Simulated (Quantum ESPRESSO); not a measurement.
```
! title: CaCo2P2: parallel and opposed starts
! method: PBEsol; plane waves with GBRV 1.5 PBEsol potentials, no spin-orbit coupling (and 1 further level or step)
! program: Quantum ESPRESSO 7.5
! settings of one run: GBRV 1.5 PBEsol, cutoff 544.23 eV, 14×14×14 k-mesh, 39 bands, fermi-dirac occupations, smearing width 0.1 eV, collinear spin, SCF threshold 1.00e-8, mesh matched on, starting moments 0 2 2 0 0 μB
! cost: 2 runs, 40 min in all on 4 MPI ranks of Intel Xeon at 2.50GHz (Skylake/Cascade Lake), shared host (the runs of this entry)
! notes: The run is spin-polarised, with a total moment of 1.10 μB a cell (absolute 1.21). Only these 2 starts were compared; other wavevectors, canted and longer-period orders were not. A computed site moment is spin alone and hangs on the region that is counted: the program’s spheres do not touch and miss the tail of the moment. Measured moments hold any orbital part as well, and belong to the order of the sample, which need not be the order of this run.
! lowest state found: ferromagnetic (from ferro ++)
! largest site moment: 0.538 μB
! state without moments: 13.2 meV a seeded atom higher
CELL_PARAMETERS angstrom
-1.92276 1.92276 4.75994
1.92276 -1.92276 4.75994
1.92276 1.92276 -4.75994
ATOMIC_POSITIONS crystal
Ca 0.00000 0.00000 0.00000
Co 0.25000 0.75000 0.50000
Co 0.75000 0.25000 0.50000
P 0.63433 0.63433 0.00000
P 0.36567 0.36567 0.00000
```

[Logs and program files are shortened in this print: banners, set-up blocks, solver, clock and traceback lines can be left out without a mark of their own.]

[Logs are printed without paths, hosts, clocks, repeated set-up lines and the standing remarks that a program may print on its own settings, such as how far it seeks lower states.]

[Hosts, paths, dates, database ids (printed as entryN), source tags and the programs' standing remarks are cut or masked in the printed files.]

[Where a cell is said to come from a database of computed structures, the database is the Materials Project.]
